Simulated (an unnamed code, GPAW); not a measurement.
## TiSeS (model structure): what the settings do to the optical spectrum

Aim: to see which settings the spectrum of TiSeS (model structure) depends on. The structure is a model built here, which may or may not match a known phase. The cell is first relaxed with the unnamed code.

Method: DFT, PBE, plane-wave PAW (GPAW data sets), scalar-relativistic, RPA, optical limit, in GPAW 26.7.0.

## (1) Starting point

The cell holds 3 atoms: 1 Se, 1 Ti and 1 S. Cell: a = 3.551 Å, b = 3.551 Å, c = 29.611 Å, α = 90.0°, β = 90.0°, γ = 120.0°. The S of the upper face replaced by Se in a single layer of TiS2. Vacuum lies along c. The height across the vacuum is the one that the program set for its solve, not the one typed.

## (2) Relaxation

The structure was built or cut out here, so it is relaxed before any spectrum is computed.

This step: DFT, PBE, plane-wave PAW, default files, scalar-relativistic, relaxation (unnamed code).

Input file input.yaml:

```yaml
crystal:
  lattice:
    - [3.5507349665, 2.9e-09, 0.0]
    - [-1.7753674857, 3.0750266816, 0.0]
    - [0.0, 0.0, 18.80316428]
  atoms:
    - { symbol: Se, position: [0.6666666667, 0.3333333333, 0.57725939] }
    - { symbol: Ti, position: [0.0, 0.0, 0.50009571] }
    - { symbol: S, position: [0.3333333333, 0.6666666667, 0.42274061] }
  periodic: [true, true, false]
kpoints:
  mp_grid: { grid: [7, 7, 1] }
scf:
  occupations: { method: fermi_dirac, width: 0.05 }
hamiltonian:
  xc: pbe
output:
  forces: true
  stress: true
  write_density: true
  write_potential: true
  elf: true
  volumetric_format: npy
relax:
  f_tol: 0.02
  max_steps: 50
  cell: {}
```

Run with:

```console
dft run input.yaml --threads 1 --pin off --max-ram 4096MiB --backend cpu --events-out ev --progress --plain --runs-dir out
```

Numbers of over 12 decimals in the logs are rounded to 6 here.

Output:

```text
[...]
F+E_penalty+E_count = -8874.46533705 eV   max|allowed force component| = 4.717e-3 eV/Å   (the final SCF, on the basis selected at the relaxed cell)
  cell:  # Å, volume = 308.5913 Å³
    - [3.468972, 2.7985472000354686e-9, 0]
    - [-1.734486, 3.004218, 0]
    - [0, 0, 29.610884]
  atoms:
    - { symbol: Se, position: [0.666667, 0.333333, 0.369369] }
    - { symbol: Ti, position: [2.0300177342787288e-18, 0, 0.314276] }
    - { symbol: S, position: [0.333333, 0.666667, 0.268928] }
[key lines of the parts left out:]
SCF converged after 7 iterations
Free energy (F): -8874.465337 eV
Fermi energy:    -5.441641 eV
P = ½ c Tr σ = -0.0026 N/m
```

Elapsed: 35 s, on 1 thread of Arm Neoverse V1, shared host; peak memory 0.46 GiB.

With the open boundary the program solves in a cell lengthened to 29.6 Å along the normal; volumes below are of that cell.

Step by step:

```tsv
step	energy less that of the first step (eV)	largest force component (eV/Å)	volume (Å³)
1	0.0000	1.7816	323.31
2	-0.1607	0.3001	312.36
3	-0.1638	0.2812	308.89
4	-0.1681	0.0238	308.78
5	-0.1682	0.0046	308.59
6*	-0.1680	0.0047	308.59
```

Relaxation steps marked * repeat the geometry before them on a plane-wave basis chosen anew for their cell, so energy and pressure can jump there.

Forces are held to the 6 operations that the run works with; a distortion that breaks them can't arise in this run.

```tsv
cell as run	before	after	change
a (Å)	3.551	3.469	-2.3 %
b (Å)	3.551	3.469	-2.3 %
```

The atoms that moved most (Å, along periodic axes as changes of fractional coordinates times the final cell, across vacuum about the mean position):

```tsv
atom	dx	dy	dz	length
Ti2	0.000	0.000	-0.097	0.097
Se1	0.000	0.000	0.083	0.083
S3	0.000	0.000	0.014	0.014
```

Final coordinates:

```
Se Ti S
1.0
     3.46897    0.00000    0.00000
    -1.73449    3.00422    0.00000
     0.00000    0.00000   29.61088
Se Ti S
1 1 1
Cartesian
  1.7345 1.0014 10.9374
  0.0000 0.0000 9.3060
  0.0000 2.0028 7.9632
```

The relaxation ends with a largest force component of 0.0047 eV/Å.

## (3) Ground state

First the ground state: is it a metal or has it a gap?

This step: DFT, PBE, plane-wave PAW (GPAW data sets), scalar-relativistic, ground state (GPAW 26.7.0).

The cell differs from the one that the last finished run ended in (c 29.611 → 18.803 Å).

Input file gs.py:

```python
from ase import Atoms
from ase.dft.bandgap import bandgap
from gpaw import GPAW, PW, FermiDirac

atoms = Atoms(['Se', 'Ti', 'S'],
              cell=[[3.468972332998, 0.000000002786, 0.000000000000],
                    [-1.734486168912, 3.004218164009, 0.000000000000],
                    [0.000000000000, 0.000000000000, 18.803164280000]],
              scaled_positions=[[0.666666666667, 0.333333333333, 0.579086738700],
                                [0.000000000000, 1.000000000000, 0.492326811700],
                                [0.333333333333, 0.666666666667, 0.420913261300]],
              pbc=[True, True, False])
atoms.calc = GPAW(mode=PW(450), xc='PBE', kpts={'size': (7, 7, 1), 'gamma': True},
                  occupations=FermiDirac(0.05), maxiter=150, txt='gs.txt')
print('energy (eV)', atoms.get_potential_energy())
print('Fermi level (eV)', atoms.calc.get_fermi_level())
print('valence electrons', atoms.calc.get_number_of_electrons())
print('gap (eV)', bandgap(atoms.calc, output=None)[0])
print('direct gap (eV)', bandgap(atoms.calc, direct=True, output=None)[0])
atoms.calc.write('gs.gpw')
```

Run with:

```console
OMP_NUM_THREADS=1 python gs.py
```

Output:

```text
__  _  _
 | _ |_)|_||  |
 |__||  | ||/\| - 26.7.0

Versions:
  Python: 3.12.14
  ASE:    3.29.0
  Numpy:  2.5.5
  Scipy:  1.18.1
  Libxc:  7.0.0

Input parameters:
  mode=PW(ecut=450.000000),
  kpts=MonkhorstPack(size=(7, 7, 1), gamma=True),
  maxiter=150,
  occupations=Occupations(name='fermi-dirac', width=0.05, fixmagmom=False),
  xc=XC(name='PBE')

Diagonalizing LCAO Hamiltonian
Converting LCAO to pw mode

[...]
|          0 |       -59.505 |     2.000 |
|        ... |               |           |
|          2 |       -35.714 |     2.000 |
|          3 |       -35.714 |     2.000 |
[...]
|         17 |         2.926 |     0.000 |
|         18 |         3.365 |     0.000 |

No gap
No difference between direct/indirect transitions
vacuum-level: 3.634  # V

--- standard output ---
energy (eV) -17.857918
Fermi level (eV) -1.806616
valence electrons 24.0
gap (eV) 0.0
direct gap (eV) 0.0
[key lines of the parts left out:]
Converged in 14 steps
Free energy:     -17.862119
dipole moment: (-4.997573, -9.906675, 0.006332)  # |e|*Ang
```

This step gave:

```
energy       : -17.86 eV
Fermi energy : -1.807 eV
electrons    : 24
```

There are states at the Fermi level within the smearing, so the occupations stay smeared and the carriers get a Drude term.

## (4) Bands for the response

The response needs many more empty bands than the density does.

This step: DFT, PBE, plane-wave PAW (GPAW data sets), scalar-relativistic, bands at fixed density (GPAW 26.7.0).

Input file nscf.py:

```python
from ase.dft.bandgap import bandgap
from gpaw import GPAW, FermiDirac

calc = GPAW('gs.gpw').fixed_density(kpts={'size': (24, 24, 1), 'gamma': True}, nbands=53, convergence={'bands': 47},
                                    occupations=FermiDirac(0.05), txt='nscf.txt')
print('gap (eV)', bandgap(calc, output=None)[0])
print('direct gap (eV)', bandgap(calc, direct=True, output=None)[0])
print('top band over the Fermi level (eV)', min(calc.get_eigenvalues(kpt=k)[46] for k in range(len(calc.get_ibz_k_points()))) - calc.get_fermi_level())
calc.write('full.gpw', mode='all')
```

Run with:

```console
OMP_NUM_THREADS=1 python nscf.py
```

Output:

```text
Diagonalizing LCAO Hamiltonian
Converting LCAO to pw mode
convergence criteria:
- Maximum integral of absolute [eigenst]ate change: 4e-08 eV^2 / valence electron
maximum number of iterations: 150

SCF iterations
|iter     |      energy | eigst |  dens |
|iter:   1||             | +3.42 |       |
|iter:   2||             | +2.04 |       |
|iter:   3||             | +1.14 |       |
[...]
|iter:  15||             | -7.07 |       |
|iter:  16||             | -7.39 |       |
|iter:  17||             | -7.67c|       |
SCF steps: 17
  __  _  _
 | _ |_)|_||  |
 |__||  | ||/\| - 26.7.0

Versions:
  Python: 3.12.14
  ASE:    3.29.0
  Numpy:  2.5.5
  Scipy:  1.18.1
  Libxc:  7.0.0

Input parameters:
  mode=PW(ecut=450.000000),
  convergence={'bands': 47},
  gpts=array([18, 18, 96]),
  kpts=MonkhorstPack(size=(24, 24, 1), gamma=True),
  maxiter=150,
  nbands=53,
  occupations=Occupations(name='fermi-dirac', width=0.05, fixmagmom=False),
  parallel={},
  xc=XC(name='PBE')

--- standard output ---
gap (eV) 0.0
direct gap (eV) 0.0
top band over the Fermi level (eV) 17.174587
```

## (5) Dielectric function, RPA

Transitions between filled and empty bands, summed over the zone, give the optical response, so mesh, band count and broadening shape it.

The induced potential is part of this response.

This step: DFT, PBE, plane-wave PAW (GPAW data sets), scalar-relativistic, RPA, optical limit (GPAW 26.7.0).

Input file df.py:

```python
from gpaw.response.df import DielectricFunction

df = DielectricFunction('full.gpw', frequencies={'type': 'nonlinear', 'domega0': 0.03, 'omega2': 8},
                        ecut=50,
                        eta=0.1,
                        nbands=47,
                        truncation='2D',
                        rate=0.05,
                        txt='df.txt')
for direction in ['x', 'z']:
    df.get_polarizability(xc='RPA', direction=direction, filename=f'df_{direction}.csv')
```

Run with:

```console
OMP_NUM_THREADS=1 python df.py
```

Output:

```text
Using integrator: PointIntegrator
NonLinearFrequencyDescriptor(from 0.000 to 79.533 eV, 519 points)
Nonperiodic BCs:  [False False  True]
Using integrator: PointIntegrator
NonLinearFrequencyDescriptor(from 0.000 to 79.533 eV, 519 points)
Nonperiodic BCs:  [False False  True]
Using integrator: PointIntegrator

Calculating chi0 body with:
    Ground state adapter containing:
    Number of spins: 1
    Number of kpoints: 576
    Number of irreducible kpoints: 61
    Number of completely occupied states: 10
    Number of partially occupied states: 14

[...]
Integral kind: spectral function wings

Calculating drude chi0 with:
    Number of frequency points:519
    Plasma frequency decay rate: 0.05 eV

    Ground state adapter containing:
    Number of spins: 1
    Number of kpoints: 576
    Number of irreducible kpoints: 61
    Number of completely occupied states: 10
    Number of partially occupied states: 14

Symmetries of q_c:
    Direct symmetries (Uq -> q): 6
    Indirect symmetries (TUq -> q): 6
In total 12 allowed symmetries.

61 groups of equivalent kpoints. 89.409722% reduction.

Integral kind: intraband
Plasma frequency:
[[1.37-0.j 0.  -0.j 0.  +0.j]
 [0.  -0.j 1.37-0.j 0.  +0.j]
 [0.  +0.j 0.  +0.j 0.  -0.j]]
```

Read-outs, printed or worked out from the files:

| Property | Result |
| --- | --- |
| strongest absorbance peak | 3.903 eV |
| peak absorbance | 12.15 % |

The absorbance of the free sheet, E ∥ x has structure finer than the step of the table below, so its rows give means over 0.5 eV, whole bins alone (the curve runs from 0.305 to 17.2 eV). Peaks (eV: height): 1.42: 11.8, 3.89: 12.1, 5.51: 9.14, 7.67: 7.35, 10.17: 10.9, 16.96: 5.21.

Absorbance of the free sheet, E ∥ x against photon energy; means over each step:

```tsv
photon energy (eV)	absorbance of the free sheet, E ∥ x (%)
1.0	6.30
1.5	8.59
2.0	4.19
2.5	5.08
3.0	5.70
3.5	8.00
4.0	11.2
4.5	11.3
5.0	9.53
5.5	8.13
6.0	5.80
6.5	4.20
7.0	3.68
7.5	5.93
8.0	6.11
8.5	7.10
9.0	9.01
9.5	8.85
10.0	9.70
10.5	9.44
11.0	7.68
11.5	6.63
12.0	6.37
12.5	6.90
13.0	6.08
13.5	6.03
14.0	6.52
14.5	5.76
15.0	5.43
15.5	4.49
16.0	3.84
16.5	4.38
```

## (6) Fewer bands

Against step 5, at the same geometry, the band count changes.

How many empty bands does the window need?

df.py, as its differences from that of step 5:

```diff
@@ -5,3 +5,3 @@
                         eta=0.1,
-                        nbands=47,
+                        nbands=23,
                         truncation='2D',
@@ -9,3 +9,3 @@
                         txt='df.txt')
-for direction in ['x', 'z']:
+for direction in ['x']:
     df.get_polarizability(xc='RPA', direction=direction, filename=f'df_{direction}.csv')
```

Run with:

```console
OMP_NUM_THREADS=1 python df.py
```

Output:

```text
Using integrator: PointIntegrator
NonLinearFrequencyDescriptor(from 0.000 to 67.765 eV, 502 points)
Nonperiodic BCs:  [False False  True]
Using integrator: PointIntegrator
NonLinearFrequencyDescriptor(from 0.000 to 67.765 eV, 502 points)
Nonperiodic BCs:  [False False  True]
Using integrator: PointIntegrator

Calculating chi0 body with:
    Ground state adapter containing:
    Number of spins: 1
    Number of kpoints: 576
    Number of irreducible kpoints: 61
    Number of completely occupied states: 10
    Number of partially occupied states: 14

[...]
Integral kind: spectral function wings

Calculating drude chi0 with:
    Number of frequency points:502
    Plasma frequency decay rate: 0.05 eV

    Ground state adapter containing:
    Number of spins: 1
    Number of kpoints: 576
    Number of irreducible kpoints: 61
    Number of completely occupied states: 10
    Number of partially occupied states: 14

Symmetries of q_c:
    Direct symmetries (Uq -> q): 6
    Indirect symmetries (TUq -> q): 6
In total 12 allowed symmetries.

61 groups of equivalent kpoints. 89.409722% reduction.

Integral kind: intraband
Plasma frequency:
[[1.37-0.j 0.  -0.j 0.  +0.j]
 [0.  -0.j 1.37-0.j 0.  +0.j]
 [0.  +0.j 0.  +0.j 0.  -0.j]]
```

This step gave:

```
strongest absorbance peak : 3.905 eV
peak absorbance           : 12.21 %
```

The runs together. The absorbance of the free sheet by photon energy; read off at these points:

```tsv
photon energy (eV)	base run (%)	fewer bands (%)
0.50	1.65	1.65
1.00	5.85	5.85
1.42	11.7	11.8
1.50	9.17	9.29
2.00	3.96	4.03
2.50	5.29	5.30
3.00	5.56	5.59
3.50	7.74	7.81
3.89	12.1	12.2
4.00	11.3	11.4
4.38	11.6	11.7
4.50	11.2	11.4
5.00	9.68	9.93
5.50	9.08	9.13
6.00	5.68	-
6.50	4.34	-
7.00	3.56	-
7.50	5.76	-
8.00	5.73	-
8.50	6.58	-
9.00	9.12	-
9.22	9.46	-
9.50	8.84	-
10.00	9.63	-
10.17	10.9	-
10.50	9.20	-
11.00	7.68	-
11.50	6.60	-
12.00	6.27	-
12.50	7.26	-
13.00	6.13	-
13.50	6.13	-
14.00	6.78	-
14.50	5.68	-
15.00	5.59	-
15.50	4.51	-
16.00	3.75	-
16.50	4.37	-
17.00	5.14	-
```

The strongest peak hardly moves (3.903 to 3.905 eV).

## (7) Carrier damping, 0.4 eV

The Drude term's damping is changed.

df.py, as its differences from that of step 6:

```diff
@@ -5,5 +5,5 @@
                         eta=0.1,
-                        nbands=23,
+                        nbands=47,
                         truncation='2D',
-                        rate=0.05,
+                        rate=0.4,
                         txt='df.txt')
```

Run with:

```console
OMP_NUM_THREADS=1 python df.py
```

Output:

```text
Using integrator: PointIntegrator
NonLinearFrequencyDescriptor(from 0.000 to 79.533 eV, 519 points)
Nonperiodic BCs:  [False False  True]
Using integrator: PointIntegrator
NonLinearFrequencyDescriptor(from 0.000 to 79.533 eV, 519 points)
Nonperiodic BCs:  [False False  True]
Using integrator: PointIntegrator

Calculating chi0 body with:
    Ground state adapter containing:
    Number of spins: 1
    Number of kpoints: 576
    Number of irreducible kpoints: 61
    Number of completely occupied states: 10
    Number of partially occupied states: 14

[...]
Integral kind: spectral function wings

Calculating drude chi0 with:
    Number of frequency points:519
    Plasma frequency decay rate: 0.4 eV

    Ground state adapter containing:
    Number of spins: 1
    Number of kpoints: 576
    Number of irreducible kpoints: 61
    Number of completely occupied states: 10
    Number of partially occupied states: 14

Symmetries of q_c:
    Direct symmetries (Uq -> q): 6
    Indirect symmetries (TUq -> q): 6
In total 12 allowed symmetries.

61 groups of equivalent kpoints. 89.409722% reduction.

Integral kind: intraband
Plasma frequency:
[[1.37-0.j 0.  -0.j 0.  +0.j]
 [0.  -0.j 1.37-0.j 0.  +0.j]
 [0.  +0.j 0.  +0.j 0.  -0.j]]
```

Read-outs, printed or worked out from the files:

* strongest absorbance peak: 1.398 eV
* peak absorbance: 12.24 %

The runs together. Table of absorbance of the free sheet by photon energy; read off at these points:

```tsv
photon energy (eV)	base run (%)	carrier damping, 0.4 eV (%)
0.50	1.65	-
1.00	5.85	-
1.38	11.8	12.2
1.42	11.7	12.1
1.50	9.17	9.55
2.00	3.96	4.23
2.50	5.29	5.46
3.00	5.56	5.67
3.50	7.74	7.82
3.89	12.1	12.2
4.00	11.3	11.3
4.38	11.6	11.6
4.50	11.2	11.3
5.00	9.68	9.72
5.50	9.08	9.12
6.00	5.68	5.71
6.50	4.34	4.37
7.00	3.56	3.58
7.50	5.76	5.78
8.00	5.73	5.75
8.50	6.58	6.60
9.00	9.12	9.13
9.22	9.46	9.47
9.50	8.84	8.85
10.00	9.63	9.64
10.17	10.9	10.9
10.50	9.20	9.21
11.00	7.68	7.69
11.50	6.60	6.60
12.00	6.27	6.28
12.50	7.26	7.26
13.00	6.13	6.13
13.50	6.13	6.13
14.00	6.78	6.79
14.50	5.68	5.69
15.00	5.59	5.59
15.50	4.51	4.51
16.00	3.75	3.76
16.50	4.37	4.37
17.00	5.14	5.14
```

The strongest peak, at 3.90 eV before, now lies at 1.40 eV (another peak of like height takes the lead).

[end of part 1 of 2]

[Machine, clock and banner lines and Python warnings are left out of the logs.]

[Logs are printed without paths, hosts, clocks, repeated set-up lines and the standing remarks that a program may print on its own settings, such as how far it seeks lower states.]

[Hosts, paths, dates, database ids (printed as entryN), source tags and the programs' standing remarks are cut or masked in the printed files.]
